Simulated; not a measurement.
# GaP (F-43m): modes against uniaxial strain along [001]

Wanted: the shifts of the zone-centre modes of GaP (F-43m) with strain.

Main program and level: unnamed code; DFT LDA, scalar-relativistic, plane waves, PAW; PAW set soft_1.

Report form: the programs' logs are mostly left out.

### 1. The structure

It takes space group F-43m (No. 216, cubic). Conventional cell: a = 5.451 Å, b = 5.451 Å, c = 5.451 Å, α = 90.00°, β = 90.00°, γ = 90.00°. P has 4 Ga at 2.36 Å nearest. Ga has 4 P at 2.36 Å nearest. Farther neighbours are not listed.

### 2. Relaxation

Harmonic phonons are second derivatives at a point where the forces vanish, and they are wanted at zero stress, so atoms and cell are relaxed first.

File input.yaml:

```yaml
crystal:
  lattice:
    - [0.0, 2.72525, 2.72525]
    - [2.72525, 0.0, 2.72525]
    - [2.72525, 2.72525, 0.0]
  atoms:
    - { symbol: P, position: [0.75, 0.75, 0.75] }
    - { symbol: Ga, position: [0.0, 0.0, 0.0] }
kpoints:
  mp_grid: { grid: [8, 8, 8] }
hamiltonian:
  xc: lda
  pseudopotentials: { kind: paw, paw: { folder: soft_1 }, xc_functional: pbe }
scf:
  occupations: { method: gaussian, width: 0.02 }
output:
  forces: true
  stress: true
  eigenvalues: true
  write_density: true
  write_potential: true
  elf: true
  volumetric_format: npy
relax:
  adjacent_minimum: "off"
  f_tol: 0.005
  max_steps: 80
  cell: { stress_tol: 0.05 }
```

Command:

```sh
dft run input.yaml --threads 4 --pin off --max-ram 10240MiB --backend cpu --events-out ev --progress --plain --runs-dir out
```

Elapsed: 3.4 s, on 4 threads of Arm Neoverse V1, shared host; peak memory 0.32 GiB; 12 s of CPU time.

The steps of the relaxation:

```csv
step,energy less that of the first step (eV),largest force component (eV/Å),pressure (GPa),volume (Å³)
1,0.0000,0.0000,-2.74,40.48
2,-0.0106,0.0000,-0.86,39.56
3,-0.0116,0.0000,0.05,39.16
4,-0.0116,0.0000,0.00,39.18
5*,-0.0115,0.0000,0.00,39.18
```

Relaxation steps marked * repeat the geometry before them on a plane-wave basis chosen anew for their cell, so energy and pressure can jump there.

The run keeps the 24 symmetry operations that it works with, so distortions that break them were not tested.

```csv
"conventional cell, symmetrised",before,after,change
a (Å),5.451,5.391,-1.1 %
b (Å),5.451,5.391,-1.1 %
c (Å),5.451,5.391,-1.1 %
volume (Å³/atom),20.24,19.59,-3.2 %
```

Final coordinates:

```cif
data_structure
_symmetry_space_group_name_H-M 'P 1'
_symmetry_Int_Tables_number 1
_cell_length_a 3.8123
_cell_length_b 3.8123
_cell_length_c 3.8123
_cell_angle_alpha 60.000
_cell_angle_beta 60.000
_cell_angle_gamma 60.000
_cell_volume 39.18
loop_
_atom_site_label
_atom_site_type_symbol
_atom_site_fract_x
_atom_site_fract_y
_atom_site_fract_z
_atom_site_occupancy
P1 P 0.75000 0.75000 0.75000 1
Ga2 Ga 0.00000 0.00000 0.00000 1
```

This step gave:

- pressure: -0.001126 GPa
- gap on the k-mesh: 1.430 eV
- volume per atom: 19.59 Å³

ELF in the ac plane of a cell with a along [110], b along [-110] and c along [001] of the cube at fractional y = 0.000, with atoms of P and Ga within 0.2 Å of it. It is the smooth field of the valence electrons, not physical close to the nuclei.

Ten even steps from '_' (0.01) to '@' (0.88), each cell a mean:
```
__..::----------::..____::::--------::::__
..::::::..__..::::::..::::::..____..::::::
::::::..______..::::::::::..________..::::
::....__________....::::..____________..::
__________________________________________
________......________________....________
______::====--::__________..--====--..____
____::++##%%##++::______..==**%%%%**==..__
__::++##########++::__..--**########**--__
..==####--..--####==..::++##++....++##++::
--++%%%%::__::%%%%++----##@@**____**@@##--
::==%%@@##==##@@##==::--++@@@@++++@@@@++--
..::++%%@@%%@@%%==::....--##@@%%%%@@##--..
..__--++######++--__..__::==**####**==..__
```
Columns run along a (7.6 Å), rows up along c (5.4 Å), edges of the conventional cell, whose origin can differ from the input's. Atoms in or near the plane, at fractional coordinates: P at (0.75, 0.25), P at (0.25, 0.25), Ga at (0.50, 0.00), Ga at (0.00, 0.00).

Valence density in the ac plane of a cell with a along [110], b along [-110] and c along [001] of the cube at fractional y = 0.000, with atoms of P and Ga within 0.2 Å of it. It is the smooth field of the valence electrons, not physical close to the nuclei.

Ten steps, logarithmic in the rise over the least value, from '0' (0 e/Å³) to '9' (34 e/Å³), each cell a mean:
```
852000002587310000137
321000001233100000013
110000000111000000001
000000000000000000000
000000000000000000000
000000000000000000000
000000000000000000000
000011100000001111000
000122210000011221100
001211121000012112100
011210121100122012210
211222221121122222211
632222212365212222225
962111112698411111148
```
Columns run along a (7.6 Å), rows up along c (5.4 Å), edges of the conventional cell, whose origin can differ from the input's. Atoms in or near the plane, at fractional coordinates: P at (0.75, 0.25), P at (0.25, 0.25), Ga at (0.50, 0.00), Ga at (0.00, 0.00).

Electrostatic potential energy in the ac plane of a cell with a along [110], b along [-110] and c along [001] of the cube at fractional y = 0.000, with atoms of P and Ga within 0.2 Å of it. With pseudopotentials it is smooth inside the atoms' cores, unlike the true potential.

Ten even steps from '_' (-42 eV) to '@' (28 eV), each cell a mean:
```
@@%%++**######**++%%@@@@****########****@@
**++**##########**++****++**########**++**
****##############********############****
##########################################
##########################################
##########################################
##########################################
########******##############********######
######++--::--++##########**==::::==**####
####**--______--**########++..____..++####
******--______--**********++..____..++****
++++**==..__..==**++++++**++--____--++**++
%%**++**++==++**++**%%%%++**++====++**++%%
@@%%++**********++@@@@@@##++********++##@@
```
Columns run along a (7.6 Å; values clipped at the 3rd and 97th percentile), rows up along c (5.4 Å), edges of the conventional cell, whose origin can differ from the input's. Atoms in or near the plane, at fractional coordinates: P at (0.75, 0.25), P at (0.25, 0.25), Ga at (0.50, 0.00), Ga at (0.00, 0.00).

In this step the volume went from 20.24 to 19.59 Å³/atom.

### 3. Tight relaxation

A first tight relaxation and response on 8×8×8 k points, not shown, drew a warning on the mesh, so the tight relaxation is repeated on 12×12×12 points.

File input.yaml:

```yaml
crystal:
  lattice:
    - [0.0, 2.6957056917, 2.6957056917]
    - [2.6957056917, 0.0, 2.6957056917]
    - [2.6957056917, 2.6957056917, 0.0]
  atoms:
    - { symbol: P, position: [0.75, 0.75, 0.75] }
    - { symbol: Ga, position: [0.0, 0.0, 0.0] }
kpoints:
  mp_grid: { grid: [12, 12, 12] }
hamiltonian:
  xc: lda
  pseudopotentials: { kind: paw, paw: { folder: soft_1 }, xc_functional: pbe }
scf:
  occupations: { method: fixed }
output:
  forces: true
  stress: true
  eigenvalues: true
relax:
  adjacent_minimum: "off"
  f_tol: 0.001
  max_steps: 60
  cell: { stress_tol: 0.01 }
```

The job ended after 3 s (4 threads; peak memory 0.35 GiB; 11 s of CPU time).

Little changed from the start: no atom moved by 0.005 Å and no cell edge by 0.1 %.

This step gave:

```
pressure          : 0.002337 GPa
gap on the k-mesh : 1.387 eV
```

The forces vanish by symmetry and the pressure is 0.002 GPa, within the tolerances set. The cell now holds 19.59 Å³/atom.

### 4. Modes at rest

The modes at rest are the reference of the series, and the response to a field gives the dielectric tensor and the Born charges.

Changes to input.yaml since step 3:

```diff
@@ -16,9 +16,6 @@
 output:
-  forces: true
-  stress: true
   eigenvalues: true
-relax:
-  adjacent_minimum: "off"
-  f_tol: 0.001
-  max_steps: 60
-  cell: { stress_tol: 0.01 }
+phonons:
+  method: dfpt
+  dielectric: true
+  rigid_motions: translations
```

Elapsed: 33 s, on 4 threads; peak memory 0.78 GiB; 2.1 min of CPU time.

This step gave:

- sum-rule residual before enforcement: 1.01e-4 eV/Å²
- miss of the charge sum rule: 7.98e-5 e
- estimated error of the dielectric tensor: 0.03008
- estimated error of the Born charges: 0.01355 e
- point group: -43m
- highest optical mode at the zone centre (no LO-TO term): 365.0 cm⁻¹
- lowest optical zone-centre mode: 365.0 cm⁻¹
- mean high-frequency dielectric constant: 10.64
- largest Born charge (third of the trace): -2.047 e
- mean static dielectric constant: 12.48
- top of the zone-centre spectrum with the field: 395.3 cm⁻¹

Without the LO-TO term. Patterns of degenerate modes are one choice out of their space. The modes at Γ (shares of kinetic energy by element, %):

```csv
mode,frequency (cm⁻¹),symmetry,P %,Ga %
1,0.0,acoustic,31,69
2,0.0,acoustic,31,69
3,0.0,acoustic,31,69
4,365.0,T2,69,31
5,365.0,T2,69,31
6,365.0,T2,69,31
```

Displacements in mode 4 (365.0 cm⁻¹), the largest set to 1:
```
P1   0.00  1.00  0.00
Ga2  0.00 -0.44  0.00
```

Optical modes at the zone centre, without and with the macroscopic field of the longitudinal modes; each column is sorted by frequency, so a row need not hold one and the same mode. Modes with and without the field, by row:

```csv
rank among optical modes,no field (cm⁻¹),"q along (1, 0, 0) (cm⁻¹)"
1,365,365
2,365,365
3,365,395.3
```

Born charge (rows field, columns displacement) (e), principal values of the symmetric part by kind of site:

```csv
atom,atoms with these values,low,middle,high,mean
P1,1,-2.05,-2.05,-2.05,-2.05
Ga2,1,2.05,2.05,2.05,2.05
```

In full for P1:

```
-2.05  0.00  0.00
 0.00 -2.05  0.00
 0.00  0.00 -2.05
```

High-frequency dielectric tensor:

```
10.64  0.00  0.00
 0.00 10.64  0.00
 0.00  0.00 10.64
```

Static dielectric tensor (ions relaxed, fixed cell):

```
12.48  0.00  0.00
 0.00 12.48  0.00
 0.00  0.00 12.48
```

Transverse modes. Lines of the infrared spectrum (strongest = 100):

```csv
position (cm⁻¹),label,relative intensity
365,T2,100
```

Before it was imposed, the acoustic sum rule was missed by 1.0e-4 eV/Å² and the charge sum rule by 8.0e-5 e. Small misses are needed for a sound result but don't prove that mesh and cutoff are converged. The lowest optical mode is real, 365 cm⁻¹.

The log warns of the k mesh: “the force constants stand on the 12×12×12 k-mesh, whose period is 13.02 times the interband length at k = (0.0000, 0.0000, 0.0000), direct gap 1.881 eV, under 14: take them and everything formed from them as unconverged”. So the frequencies of this run count as unconverged too.

### 5. Relaxation of a member: uniaxial strain of +4 % along [001]

The cell takes a uniaxial strain of +4 % along [001]. The strained length and the angles are held, while the rest of the cell and the atoms relax.

input.yaml, the sections that differ from step 4:

```yaml
crystal:
  lattice:
    - [0.0, 2.6719932457, 2.8035339193]
    - [2.6719932457, 0.0, 2.8035339193]
    - [2.6719932457, 2.6719932457, 0.0]
  atoms:
    - { symbol: P, position: [0.75, 0.75, 0.75] }
    - { symbol: Ga, position: [0.0, 0.0, 0.0] }
  conventional_axes: [[-1, 1, 1], [1, -1, 1], [1, 1, -1]]
scf:
  occupations: { method: gaussian, width: 0.02 }
output:
  forces: true
  stress: true
  eigenvalues: true
relax:
  adjacent_minimum: "off"
  f_tol: 0.001
  max_steps: 60
  cell: { stress_tol: 0.01, fix: [c, angles] }
# kpoints, hamiltonian: as in step 4
# phonons: removed
```

The job ended after 10 s (4 threads; peak memory 0.42 GiB).

The steps of the relaxation:

```csv
step,energy less that of the first step (eV),largest force component (eV/Å),pressure (GPa),volume (Å³)
1,0.0000,0.0000,-1.89,40.03
2,-0.0004,0.0000,-1.56,39.87
3,-0.0004,0.0000,-1.44,39.81
4*,-0.0004,0.0000,-1.44,39.81
```

Relaxation steps marked * repeat the geometry before them on a plane-wave basis chosen anew for their cell, so energy and pressure can jump there.

The run keeps the 8 symmetry operations that it works with, so distortions that break them were not tested.

```csv
"conventional cell, symmetrised",before,after,change
a (Å),3.779,3.768,-0.3 %
b (Å),3.779,3.768,-0.3 %
c (Å),5.607,5.607,-0.0 %
volume (Å³/atom),20.02,19.91,-0.5 %
```

The relaxed structure:

```xyz
2
Lattice="0.0000 2.6647 2.8035 2.6647 0.0000 2.8035 2.6647 2.6647 0.0000" Properties=species:S:1:pos:R:3 pbc="T T T"
P     3.9970    3.9970    4.2053
Ga    0.0000    0.0000    0.0000
```

This step gave:

```yaml
pressure: -1.444 GPa
gap_on_the_k_mesh: 1.167 eV
volume_per_atom: 19.91 Å³
```

The forces vanish by symmetry.

The cell shrank by 0.5 % in volume.

### 6. Zone-centre modes of the member: uniaxial strain of +4 % along [001]

The zone-centre modes follow for uniaxial strain of +4 % along [001], with the response to a field.

input.yaml, the sections that differ from step 5:

```yaml
crystal:
  lattice:
    - [0.0, 2.6646857286, 2.8035339193]
    - [2.6646857286, 0.0, 2.8035339193]
    - [2.6646857286, 2.6646857286, 0.0]
  atoms:
    - { symbol: P, position: [0.75, 0.75, 0.75] }
    - { symbol: Ga, position: [0.0, 0.0, 0.0] }
scf:
  occupations: { method: fixed }
output:
  eigenvalues: true
phonons:
  method: dfpt
  dielectric: true
  rigid_motions: translations
# kpoints, hamiltonian: as in step 5
# relax: removed
```

Run time: 1.9 min. Hardware: 4 threads; peak memory 1.8 GiB; 7.4 min of CPU time.

This step gave:

```
sum-rule residual before enforcement                    : 1.15e-4 eV/Å²
miss of the charge sum rule                             : 9.32e-4 e
estimated error of the dielectric tensor                : 0.03407
estimated error of the Born charges                     : 0.01454 e
point group                                             : -42m
highest optical mode at the zone centre (no LO-TO term) : 357.9 cm⁻¹
lowest optical zone-centre mode                         : 355.9 cm⁻¹
mean high-frequency dielectric constant                 : 10.86
largest Born charge (third of the trace)                : -2.083 e
mean static dielectric constant                         : 12.83
top of the zone-centre spectrum with the field          : 392.1 cm⁻¹
```

Without the LO-TO term. Patterns of degenerate modes are one choice out of their space. The modes at Γ (shares of kinetic energy by element, %):

```csv
mode,frequency (cm⁻¹),symmetry,P %,Ga %
1,0.0,acoustic,31,69
2,0.0,acoustic,31,69
3,0.0,acoustic,31,69
4,355.9,E,69,31
5,355.9,E,69,31
6,357.9,B2,69,31
```

Transverse modes. Lines of the infrared spectrum (strongest = 100):

```csv
position (cm⁻¹),label,relative intensity
356,E,100
358,B2,62
```

Without the LO-TO term the lowest optical mode is real, 356 cm⁻¹, and the highest lies at 357.9 cm⁻¹.

The log warns of the k mesh: “the force constants stand on the 12×12×12 k-mesh, whose period is 12.20 times the interband length at k = (0.0000, 0.0000, 0.0000), direct gap 1.620 eV, under 14: take them and everything formed from them as unconverged”. So the frequencies of this run count as unconverged too.

### 7. Relaxation of a member: uniaxial strain of -4 % along [001]

The cell takes a uniaxial strain of -4 % along [001]. The strained length and the angles are held, while the rest of the cell and the atoms relax.

input.yaml, the sections that differ from step 6:

```yaml
crystal:
  lattice:
    - [0.0, 2.7220781877, 2.5878774641]
    - [2.7220781877, 0.0, 2.5878774641]
    - [2.7220781877, 2.7220781877, 0.0]
  atoms:
    - { symbol: P, position: [0.75, 0.75, 0.75] }
    - { symbol: Ga, position: [0.0, 0.0, 0.0] }
  conventional_axes: [[-1, 1, 1], [1, -1, 1], [1, 1, -1]]
scf:
  occupations: { method: gaussian, width: 0.02 }
output:
  forces: true
  stress: true
  eigenvalues: true
relax:
  adjacent_minimum: "off"
  f_tol: 0.001
  max_steps: 60
  cell: { stress_tol: 0.01, fix: [c, angles] }
# kpoints, hamiltonian: as in step 6
# phonons: removed
```

The job ended after 9.7 s (4 threads; peak memory 0.42 GiB; 37 s of CPU time).

(Part 1 of 2 ends here.)

[Logs are printed without paths, hosts, clocks, repeated set-up lines and the standing remarks that a program may print on its own settings, such as how far it seeks lower states.]

[Hosts, paths, dates, database ids (printed as entryN), source tags and the programs' standing remarks are cut or masked in the printed files.]
